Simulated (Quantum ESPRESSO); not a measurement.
# ScF3 (Pm-3m): a volume series of phonon spectra, part 5 of 8

Aim: how the vibrations of ScF3 shift with volume, and the expansion that follows.

What experiment has found for this phase:
- volume expansion coefficient -24 1e-6/K near room temperature (given in “Descriptors for thermal expansion in solids”, 2017, arXiv:1701.03966)

Quantum ESPRESSO 7.5; DFT LDA, scalar-relativistic, plane waves, GBRV ultrasoft pseudopotentials.

So far. Step 4 (Self-consistent run): On a basis chosen for the relaxed cell the pressure is -0.014 GPa, small enough for phonons. Step 5 (Zone-centre response): The Born charges sum to zero within 0.0017 e; the rest is removed before use. Acoustic frequencies in this log differ from zero by the error of the sum rule, which ph.x does not impose.

## 6. Forces on a displaced cell

One atom (for the harmonic constants) or a pair of atoms (for the cubic ones) is moved by a few hundredths of an ångström; the forces on all atoms give a column of force constants. The threshold is tight because the forces are small.

System of this step: ScF3. Symmetry: P4mm, No. 99, tetragonal system. The conventional cell has a = 7.946 Å, b = 7.946 Å, c = 7.946 Å, α = 90.00°, β = 90.00°, γ = 90.00°. Nearest to Sc lie 6 F at 1.97 to 2.01 Å. Sc has 6 F at 1.99 Å nearest. Nearest to Sc lie 6 F at 1.99 Å. Sc has 6 F at 1.99 Å nearest. Farther neighbours and most contacts between anions are not listed.

Input file disp-00001.in:

```
&control
   calculation = 'scf'
   prefix = 'x'
   outdir = './tmp'
   pseudo_dir = './pseudo'
   tprnfor = .true.
   disk_io = 'none'
/
&system
   ibrav = 0
   nat = 32
   ntyp = 2
   ecutwfc = 45.0
   ecutrho = 270.0
   occupations = 'fixed'
   nbnd = 130
/
&electrons
   conv_thr = 1.0d-11
   mixing_beta = 0.7
   electron_maxstep = 100
/
ATOMIC_SPECIES
 Sc     44.9559  Sc.upf
 F      18.9984  F.upf
CELL_PARAMETERS angstrom
     7.945721372    0.000000000    0.000000000
     0.000000000    7.945721372    0.000000000
     0.000000000    0.000000000    7.945721372
ATOMIC_POSITIONS crystal
 Sc     0.002517078   0.000000000   0.000000000
 Sc     0.500000000   0.000000000   0.000000000
 Sc     0.000000000   0.500000000   0.000000000
 Sc     0.500000000   0.500000000   0.000000000
 Sc     0.000000000   0.000000000   0.500000000
 Sc     0.500000000   0.000000000   0.500000000
 Sc     0.000000000   0.500000000   0.500000000
 Sc     0.500000000   0.500000000   0.500000000
 F      0.250000000   0.000000000   0.000000000
 F      0.750000000   0.000000000   0.000000000
 F      0.250000000   0.500000000   0.000000000
 F      0.750000000   0.500000000   0.000000000
 F      0.250000000   0.000000000   0.500000000
 F      0.750000000   0.000000000   0.500000000
 F      0.250000000   0.500000000   0.500000000
 F      0.750000000   0.500000000   0.500000000
 F      0.000000000   0.250000000   0.000000000
 F      0.500000000   0.250000000   0.000000000
 F      0.000000000   0.750000000   0.000000000
 F      0.500000000   0.750000000   0.000000000
 F      0.000000000   0.250000000   0.500000000
 F      0.500000000   0.250000000   0.500000000
 F      0.000000000   0.750000000   0.500000000
 F      0.500000000   0.750000000   0.500000000
 F      0.000000000   0.000000000   0.250000000
 F      0.500000000   0.000000000   0.250000000
 F      0.000000000   0.500000000   0.250000000
 F      0.500000000   0.500000000   0.250000000
 F      0.000000000   0.000000000   0.750000000
 F      0.500000000   0.000000000   0.750000000
 F      0.000000000   0.500000000   0.750000000
 F      0.500000000   0.500000000   0.750000000
K_POINTS automatic
 2 2 2 0 0 0
```

Started as:

```console
$ OMP_NUM_THREADS=1 mpirun -n 4 pw.x -nk 4 -in disp-00001.in > disp-00001.out
```

What it wrote:

```text
[banner, memory and clock lines left out]
Program PWSCF v.7.5

     Message from routine setup:
     using ibrav=0 with symmetry is DISCOURAGED, use correct ibrav instead

     G-vector sticks info

     bravais-lattice index     =            0
     lattice parameter (alat)  =      15.0152  a.u.
     unit-cell volume          =    3385.2956 (a.u.)^3
     number of atoms/cell      =           32
     number of atomic types    =            2
     number of electrons       =       256.00
     number of Kohn-Sham states=          130
     kinetic-energy cutoff     =      45.0000  Ry
     charge density cutoff     =     270.0000  Ry
     scf convergence threshold =      1.0E-11
     mixing beta               =       0.7000
     number of iterations used =            8  plain     mixing
     Exchange-correlation=  SLA  PZ   NOGX NOGC
                           (   1   1   0   0   0   0   0)

     celldm(1)=  15.015237  celldm(2)=   0.000000  celldm(3)=   0.000000
     celldm(4)=   0.000000  celldm(5)=   0.000000  celldm(6)=   0.000000

     crystal axes: (cart. coord. in units of alat)
               a(1) = (   1.000000   0.000000   0.000000 )
               a(2) = (   0.000000   1.000000   0.000000 )
               a(3) = (   0.000000   0.000000   1.000000 )

     reciprocal axes: (cart. coord. in units 2 pi/alat)
               b(1) = (  1.000000  0.000000  0.000000 )
               b(2) = (  0.000000  1.000000  0.000000 )
               b(3) = (  0.000000  0.000000  1.000000 )

     PseudoPot. # 1 for Sc read from file:
     ./pseudo/Sc.upf
     Pseudo is Ultrasoft + core correction, Zval = 11.0
     Using radial grid of  849 points,  6 beta functions with:
                l(1) =   0
                l(2) =   0
                l(3) =   1
                l(4) =   1
                l(5) =   2
                l(6) =   2
     Q(r) pseudized with  6 coefficients,  rinner =    1.200   1.200   1.200
                                                       1.200   1.200

     PseudoPot. # 2 for F  read from file:
     ./pseudo/F.upf
     Pseudo is Ultrasoft, Zval =  7.0
     Using radial grid of  799 points,  4 beta functions with:
                l(1) =   0
                l(2) =   0
                l(3) =   1
                l(4) =   1
     Q(r) pseudized with  8 coefficients,  rinner =    0.950   0.950   0.950

     atomic species   valence    mass     pseudopotential
     Sc               11.00    44.95590     Sc( 1.00)
     F                 7.00    18.99840     F ( 1.00)

      8 Sym. Ops. (no inversion) found

   Cartesian axes

     site n.     atom                  positions (alat units)
         1        Sc     tau(   1) = (   0.0025171   0.0000000   0.0000000  )
         2        Sc     tau(   2) = (   0.5000000   0.0000000   0.0000000  )
         3        Sc     tau(   3) = (   0.0000000   0.5000000   0.0000000  )
         4        Sc     tau(   4) = (   0.5000000   0.5000000   0.0000000  )
         5        Sc     tau(   5) = (   0.0000000   0.0000000   0.5000000  )
         6        Sc     tau(   6) = (   0.5000000   0.0000000   0.5000000  )
         7        Sc     tau(   7) = (   0.0000000   0.5000000   0.5000000  )
         8        Sc     tau(   8) = (   0.5000000   0.5000000   0.5000000  )
         9        F      tau(   9) = (   0.2500000   0.0000000   0.0000000  )
        10        F      tau(  10) = (   0.7500000   0.0000000   0.0000000  )
        11        F      tau(  11) = (   0.2500000   0.5000000   0.0000000  )
        12        F      tau(  12) = (   0.7500000   0.5000000   0.0000000  )
        13        F      tau(  13) = (   0.2500000   0.0000000   0.5000000  )
        14        F      tau(  14) = (   0.7500000   0.0000000   0.5000000  )
        15        F      tau(  15) = (   0.2500000   0.5000000   0.5000000  )
        16        F      tau(  16) = (   0.7500000   0.5000000   0.5000000  )
        17        F      tau(  17) = (   0.0000000   0.2500000   0.0000000  )
        18        F      tau(  18) = (   0.5000000   0.2500000   0.0000000  )
        19        F      tau(  19) = (   0.0000000   0.7500000   0.0000000  )
        20        F      tau(  20) = (   0.5000000   0.7500000   0.0000000  )
        21        F      tau(  21) = (   0.0000000   0.2500000   0.5000000  )
        22        F      tau(  22) = (   0.5000000   0.2500000   0.5000000  )
        23        F      tau(  23) = (   0.0000000   0.7500000   0.5000000  )
        24        F      tau(  24) = (   0.5000000   0.7500000   0.5000000  )
        25        F      tau(  25) = (   0.0000000   0.0000000   0.2500000  )
        26        F      tau(  26) = (   0.5000000   0.0000000   0.2500000  )
        27        F      tau(  27) = (   0.0000000   0.5000000   0.2500000  )
        28        F      tau(  28) = (   0.5000000   0.5000000   0.2500000  )
        29        F      tau(  29) = (   0.0000000   0.0000000   0.7500000  )
        30        F      tau(  30) = (   0.5000000   0.0000000   0.7500000  )
        31        F      tau(  31) = (   0.0000000   0.5000000   0.7500000  )
        32        F      tau(  32) = (   0.5000000   0.5000000   0.7500000  )

     number of k points=     6
                       cart. coord. in units 2pi/alat
        k(    1) = (   0.0000000   0.0000000   0.0000000), wk =   0.2500000
        k(    2) = (   0.0000000   0.0000000  -0.5000000), wk =   0.5000000
        k(    3) = (   0.0000000  -0.5000000  -0.5000000), wk =   0.2500000
        k(    4) = (  -0.5000000  -0.5000000  -0.5000000), wk =   0.2500000
        k(    5) = (  -0.5000000   0.0000000   0.0000000), wk =   0.2500000
        k(    6) = (  -0.5000000   0.5000000   0.0000000), wk =   0.5000000

     Dense  grid:   253647 G-vectors     FFT dimensions: (  80,  80,  80)

     Smooth grid:   138025 G-vectors     FFT dimensions: (  72,  72,  72)

     Initial potential from superposition of free atoms

     starting charge     255.9836, renormalised to     256.0000
     Starting wfcs are  200 randomized atomic wfcs

     per-process dynamical memory:   308.7 Mb

     Self-consistent Calculation

     iteration #  1     ecut=    45.00 Ry     beta= 0.70
     Davidson diagonalization with overlap
     ethr =  1.00E-02,  avg # of iterations =  1.5

     total energy              =   -1923.07451230 Ry
     estimated scf accuracy    <       4.74905715 Ry

     iteration #  2     ecut=    45.00 Ry     beta= 0.70
     Davidson diagonalization with overlap
     ethr =  1.86E-03,  avg # of iterations =  4.8

     total energy              =   -1923.85119044 Ry
     estimated scf accuracy    <       7.25552061 Ry

     iteration #  3     ecut=    45.00 Ry     beta= 0.70
[...]
estimated scf accuracy    <       0.02054364 Ry

     iteration #  5     ecut=    45.00 Ry     beta= 0.70
     Davidson diagonalization with overlap
     ethr =  8.02E-06,  avg # of iterations =  3.5

     total energy              =   -1925.35500730 Ry
     estimated scf accuracy    <       0.00207764 Ry

     iteration #  6     ecut=    45.00 Ry     beta= 0.70
     Davidson diagonalization with overlap
     ethr =  8.12E-07,  avg # of iterations =  4.0

     total energy              =   -1925.35581560 Ry
     estimated scf accuracy    <       0.00018145 Ry

     iteration #  7     ecut=    45.00 Ry     beta= 0.70
     Davidson diagonalization with overlap
     ethr =  7.09E-08,  avg # of iterations =  4.0

     total energy              =   -1925.35584992 Ry
     estimated scf accuracy    <       0.00001598 Ry

     iteration #  8     ecut=    45.00 Ry     beta= 0.70
     Davidson diagonalization with overlap
     ethr =  6.24E-09,  avg # of iterations =  4.0

     total energy              =   -1925.35585469 Ry
     estimated scf accuracy    <       0.00000297 Ry

     iteration #  9     ecut=    45.00 Ry     beta= 0.70
     Davidson diagonalization with overlap
     ethr =  1.16E-09,  avg # of iterations =  4.0

     total energy              =   -1925.35585485 Ry
     estimated scf accuracy    <       0.00000043 Ry

     iteration # 10     ecut=    45.00 Ry     beta= 0.70
     Davidson diagonalization with overlap
     ethr =  1.69E-10,  avg # of iterations =  4.5

     total energy              =   -1925.35585502 Ry
     estimated scf accuracy    <       0.00000009 Ry

     iteration # 11     ecut=    45.00 Ry     beta= 0.70
     Davidson diagonalization with overlap
     ethr =  3.47E-11,  avg # of iterations =  3.3

     total energy              =   -1925.35585503 Ry
     estimated scf accuracy    <          5.4E-09 Ry

     iteration # 12     ecut=    45.00 Ry     beta= 0.70
     Davidson diagonalization with overlap
     ethr =  2.11E-12,  avg # of iterations =  5.2

     total energy              =   -1925.35585503 Ry
     estimated scf accuracy    <          3.6E-09 Ry

     iteration # 13     ecut=    45.00 Ry     beta= 0.70
     Davidson diagonalization with overlap
     ethr =  1.40E-12,  avg # of iterations =  2.2

     total energy              =   -1925.35585503 Ry
     estimated scf accuracy    <          8.8E-10 Ry

     iteration # 14     ecut=    45.00 Ry     beta= 0.70
     Davidson diagonalization with overlap
     ethr =  3.45E-13,  avg # of iterations =  4.0

     total energy              =   -1925.35585503 Ry
     estimated scf accuracy    <          1.9E-11 Ry

     iteration # 15     ecut=    45.00 Ry     beta= 0.70
     Davidson diagonalization with overlap
     ethr =  1.00E-13,  avg # of iterations =  1.2

     total energy              =   -1925.35585503 Ry
     estimated scf accuracy    <          1.0E-11 Ry

     iteration # 16     ecut=    45.00 Ry     beta= 0.70
     Davidson diagonalization with overlap
     ethr =  1.00E-13,  avg # of iterations =  1.0

     End of self-consistent calculation

          k = 0.0000 0.0000 0.0000 ( 17077 PWs)   bands (ev):

   -45.5806 -45.5745 -45.5744 -45.5744 -45.5683 -45.5683 -45.5682 -45.5622
   -25.0853 -25.0841 -25.0841 -25.0789 -25.0774 -25.0774 -25.0773 -25.0771
   -25.0771 -25.0712 -25.0705 -25.0705 -24.5773 -24.5768 -24.5768 -24.5722
   -24.5715 -24.5715 -24.5715 -24.5714 -24.5714 -24.5665 -24.5661 -24.5661
   -20.1373 -20.0359 -20.0345 -20.0344 -19.9353 -19.9338 -19.9338 -19.8542
   -19.8530 -19.8479 -19.8469 -19.8466 -18.9278 -18.9278 -18.9269 -18.9221
   -18.9221 -18.9220 -18.9220 -18.9220 -18.9195 -18.9165 -18.9165 -18.9131
    -3.5776  -3.5756  -3.5743  -3.5742  -3.5652  -3.5637  -3.5637  -3.5281
    -3.5264  -3.5261  -3.5193  -3.5182  -2.8771  -2.8771  -2.8758  -2.8179
    -2.8179  -2.8166  -2.1541  -2.1541  -2.1530  -1.9200  -1.9200  -1.9189
    -1.9189  -1.9189  -1.9170  -1.7345  -1.7345  -1.7278  -1.6728  -1.6728
    -1.6709  -1.6395  -1.6395  -1.6378  -1.6377  -1.6377  -1.6377  -1.6166
    -1.6166  -1.6133  -1.6133  -1.6133  -1.6133  -1.4160  -1.4160  -1.4160
    -1.4160  -1.4103  -1.4103  -1.1599  -1.1588  -1.1588  -1.0251  -1.0242
    -1.0242  -0.9679  -0.9678  -0.9678  -0.9673  -0.9668  -0.9668  -0.9493
    -0.9493  -0.9493  -0.4116  -0.4104  -0.4104  -0.4063  -0.4041  -0.4041
     5.9499   5.9502

          k = 0.0000 0.0000-0.5000 ( 17240 PWs)   bands (ev):

[...]
5.9719   5.9723

          k = 0.0000-0.5000-0.5000 ( 17292 PWs)   bands (ev):

[...]
6.4457   6.4459

          k =-0.5000-0.5000-0.5000 ( 17352 PWs)   bands (ev):

[...]
6.8282   6.8304

          k =-0.5000 0.0000 0.0000 ( 17240 PWs)   bands (ev):

[...]
5.9716   5.9723

          k =-0.5000 0.5000 0.0000 ( 17292 PWs)   bands (ev):

[...]
-2.7677  -2.7509  -2.7486  -2.7343  -2.7260  -2.7092  -2.7089  -2.6990
    -2.6950  -2.6869  -2.6845  -2.6276  -2.5456  -2.5290  -2.5266  -2.5152
    -2.4038  -2.3910  -2.3896  -2.3762  -2.1393  -2.0991  -2.0979  -2.0831
    -2.0675  -2.0499  -2.0487  -2.0237  -2.0151  -2.0135  -2.0132  -2.0061
    -1.3710  -1.3379  -1.3348  -1.3109  -1.3038  -1.3028  -1.2994  -1.2979
    -1.2654  -1.2652  -1.2630  -1.2626  -1.2050  -1.1890  -1.1870  -1.1643
    -0.8538  -0.8124  -0.8119  -0.7993  -0.7973  -0.7863  -0.7844  -0.7768
    -0.7637  -0.7622  -0.7498  -0.7414  -0.6364  -0.6238  -0.6219  -0.6040
     6.4428   6.4469

     highest occupied, lowest unoccupied level (ev):    -0.4041    5.9499

!    total energy              =   -1925.35585503 Ry
     estimated scf accuracy    <          1.5E-12 Ry

     The total energy is the sum of the following terms:
     one-electron contribution =   -1307.52720693 Ry
     hartree contribution      =     747.88635251 Ry
     xc contribution           =    -325.73323655 Ry
     ewald contribution        =   -1039.98176407 Ry

     convergence has been achieved in  16 iterations

     Forces acting on atoms (cartesian axes, Ry/au):

     atom    1 type  1   force =    -0.01532452    0.00000000    0.00000000
     atom    2 type  1   force =     0.00752707    0.00000000    0.00000000
     atom    3 type  1   force =    -0.00058911    0.00000000    0.00000000
     atom    4 type  1   force =     0.00052266    0.00000000    0.00000000
     atom    5 type  1   force =    -0.00058911    0.00000000    0.00000000
     atom    6 type  1   force =     0.00052266    0.00000000    0.00000000
     atom    7 type  1   force =    -0.00018379    0.00000000    0.00000000
     atom    8 type  1   force =     0.00017551    0.00000000    0.00000000
     atom    9 type  2   force =     0.00432246    0.00000000    0.00000000
     atom   10 type  2   force =     0.00344437    0.00000000    0.00000000
     atom   11 type  2   force =    -0.00000082    0.00000000    0.00000000
     atom   12 type  2   force =    -0.00001567    0.00000000    0.00000000
     atom   13 type  2   force =    -0.00000082    0.00000000    0.00000000
     atom   14 type  2   force =    -0.00001567    0.00000000    0.00000000
     atom   15 type  2   force =     0.00000207    0.00000000    0.00000000
     atom   16 type  2   force =    -0.00000436    0.00000000    0.00000000
[...]
atom   25 type  2   force =     0.00060556    0.00000000   -0.00003600
     atom   26 type  2   force =    -0.00056274    0.00000000   -0.00000523
     atom   27 type  2   force =     0.00007824    0.00000000    0.00000269
     atom   28 type  2   force =    -0.00006929    0.00000000   -0.00000129
     atom   29 type  2   force =     0.00060556    0.00000000    0.00003600
     atom   30 type  2   force =    -0.00056274    0.00000000    0.00000523
     atom   31 type  2   force =     0.00007824    0.00000000   -0.00000269
     atom   32 type  2   force =    -0.00006929    0.00000000    0.00000129

     Total force =     0.018059     Total SCF correction =     0.000003
     Message from routine punch:
     Nothing written, as per user request (disk_io='none')
```

The job ended after 5.7 min (4 MPI ranks of Arm Neoverse V1, shared host; 23 min of CPU time).

Numbers from this step:

```
gap on the k-mesh : 6.354 eV
```

Force (size) by element, in eV/Å:

```
element  atoms   mean  spread (r.m.s.)  least  largest
     Sc      8  0.082            0.132  0.005    0.394
      F     24  0.014            0.027  0.000    0.111
```

The atoms with the largest values:

```
atom       x, y, z (Å)          force (eV/Å)
 Sc1  0.02, 0.00, 0.00  -0.394, 0.000, 0.000
 Sc2  3.97, 0.00, 0.00   0.194, 0.000, 0.000
  F9  1.99, 0.00, 0.00   0.111, 0.000, 0.000
 F10  5.96, 0.00, 0.00   0.089, 0.000, 0.000
 F25  0.00, 0.00, 1.99  0.016, 0.000, -0.001
 F29  0.00, 0.00, 5.96   0.016, 0.000, 0.001
 F19  0.00, 5.96, 0.00   0.016, 0.001, 0.000
 F17  0.00, 1.99, 0.00  0.016, -0.001, 0.000
```

At this level the gap is 6.35 eV on the k-mesh of the self-consistent run, which can miss the band edges.

## 7. Forces on a displaced cell

One atom (for the harmonic constants) or a pair of atoms (for the cubic ones) is moved by a few hundredths of an ångström; the forces on all atoms give a column of force constants. The threshold is tight because the forces are small.

disp-00002.in, as its differences from disp-00001.in of step 6:

```diff
@@ -30,3 +30,3 @@
 ATOMIC_POSITIONS crystal
- Sc     0.002517078   0.000000000   0.000000000
+ Sc     0.000000000   0.000000000   0.000000000
  Sc     0.500000000   0.000000000   0.000000000
@@ -38,3 +38,3 @@
  Sc     0.500000000   0.500000000   0.500000000
- F      0.250000000   0.000000000   0.000000000
+ F      0.251779843   0.001779843   0.000000000
  F      0.750000000   0.000000000   0.000000000
```

Started as:

```console
$ OMP_NUM_THREADS=1 mpirun -n 4 pw.x -nk 4 -in disp-00002.in > disp-00002.out
```

What it wrote:

```text
[banner, memory and clock lines left out]
Program PWSCF v.7.5

     Message from routine setup:
     using ibrav=0 with symmetry is DISCOURAGED, use correct ibrav instead

     G-vector sticks info

     bravais-lattice index     =            0
     lattice parameter (alat)  =      15.0152  a.u.
     unit-cell volume          =    3385.2956 (a.u.)^3
     number of atoms/cell      =           32
     number of atomic types    =            2
     number of electrons       =       256.00
[...]
atom    1 type  1   force =     0.00254231    0.00045480    0.00000000
     atom    2 type  1   force =     0.00293551    0.00039807    0.00000000
     atom    3 type  1   force =    -0.00000820   -0.00039184    0.00000000
[...]
atom   31 type  2   force =     0.00000102    0.00003236    0.00008210
     atom   32 type  2   force =     0.00000029    0.00003303   -0.00008359

     Total force =     0.011393     Total SCF correction =     0.000004
     Message from routine punch:
     Nothing written, as per user request (disk_io='none')
[key lines of the parts left out:]
!    total energy              =   -1925.35599676 Ry
convergence has been achieved in  16 iterations
```

It took 5.9 min on 4 MPI ranks.

(Part 5 of 8 ends here.)

[Logs are printed without paths, hosts, clocks, repeated set-up lines and the standing remarks that a program may print on its own settings, such as how far it seeks lower states.]

[Hosts, paths, dates, database ids (printed as entryN), source tags and the programs' standing remarks are cut or masked in the printed files.]

[A step with changed settings may run another functional than the one named; its input shows which.]

[Pressures of single members of a volume series are the stress at the run's cutoff; with an incomplete basis they can lie off −dE/dV of the same runs, and they are not shown converged.]
